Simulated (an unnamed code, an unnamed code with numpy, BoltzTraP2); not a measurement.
# KBr: |S| of electrons against n = N_ionised, fitted and tested on a withheld row

System: KBr, 1 K and 1 Br in the cell, space group Pm-3m. Cell as run: a = 3.828, b = 3.828, c = 3.828 Å, angles 90.0, 90.0, 90.0°, 2 atoms. From the study “KBr: polar coupling, polarons and model mobilities”.

Method: DFT LDA, scalar-relativistic, plane waves, PAW (unnamed code). Settings shared by all rows: cutoff 420 eV. The relaxation-time mobilities include in-scattering, computed again from the inputs after a first pass without it. The continuum model cannot tell whether a carrier traps itself on a few atoms, as holes do in many halides and oxides. Two models stand side by side: the polaron model dresses the carrier and counts polar modes alone, while the relaxation-time model keeps the bare mass and adds acoustic and impurity scattering, so their mobilities need not agree. Hellwarth's formula also reads low where kT is well under the phonon energy, by about 3kT/2ħω. These are closed-form models on parabolic, isotropic bands, good for trends.

Parabolic valleys; elastic rates added, polar scattering with in-scattering (Rode's ladder).

The table, with one value held back:

```csv
n = N_ionised (cm⁻³),|S| of electrons (μV/K)
1.000e15,939
1.000e16,?
1.000e17,547
1.000e18,358
1.000e19,177
1.000e20,53
```

**Question.** Fit the rows given and predict the |S| of electrons at n = N_ionised = 1.000e16 cm⁻³.

**Law.** For a non-degenerate semiconductor the Seebeck coefficient moves by (k/e) ln 10 = 198 μV/K for each decade of carriers, a straight line in log10 n. Only rows with |S| over 200 μV/K (a picked bound, near the onset of degeneracy) and past any maximum of |S| are used. In symbols, S = c0 + c1 log10 n, with |S| of electrons in μV/K.

**Fit.** Least squares on 3 rows: the means are 16.6667 for log10 n and 614.667 for the value; the sums about the means are Sxx = 4.66667 and Sxy = -905.333. So c1 = Sxy/Sxx = -194 and c0 = 614.667 − c1 × 16.6667 = 3848.

```csv
n = N_ionised (cm⁻³),log10 n,computed,fit,computed − fit
1.000e15,15,939,938.0,1.0
1.000e17,17,547,550.0,-3.0
1.000e18,18,358,356.0,2.0
```

The slope is -194 μV/K a decade, 98 % of the non-degenerate 198.

**Prediction.** At n = N_ionised = 1.000e16 cm⁻³, log10 n = 16, so the law predicts 744.0 μV/K. The computed value is 742 μV/K, 2.0 below the prediction (0.3 % of it). The row lies between fitted rows, so this is an interpolation.

Measured cost of this study's runs, whether or not they are used above (LDA, KBr, 2 atoms), all on 2 threads of Intel Xeon Platinum 8488C (Sapphire Rapids), shared host:

| program | run | k-mesh | cutoff | dense mesh | runs | wall time |
| --- | --- | --- | --- | --- | --- | --- |
| unnamed code | SCF | 4×4×4 | 420 eV | – | 1 | 0.32 s |
| unnamed code | cell relaxation | 6×6×6 | 420 eV | – | 3 | 0.87 to 2.1 s each |
| unnamed code | SCF | 6×6×6 | 420 eV | – | 1 | 0.45 s |
| unnamed code | SCF, dense-mesh levels and bands, from a saved state | 6×6×6 | 420 eV | 18×18×18 | 1 | 2.4 s |
| unnamed code | SCF and states at listed k-points, from a saved state | 6×6×6 | 420 eV | – | 1 | 2.2 s |
| BoltzTraP2 | BoltzTraP2 interpolation and integration | – | – | 18×18×18 | 1 | 4.9 s |
| unnamed code | SCF and states at listed k-points | 6×6×6 | 420 eV | – | 6 | 0.58 to 0.9 s each |
| unnamed code | DFPT phonons | 6×6×6 | 420 eV | – | 1 | 6.2 s |

[Launcher and loader lines and one remark on files are left out of these logs.]

[Logs are printed without paths, hosts, clocks, repeated set-up lines and the standing remarks that a program may print on its own settings, such as how far it seeks lower states.]

[Hosts, paths, dates, database ids (printed as entryN), source tags and the programs' standing remarks are cut or masked in the printed files.]
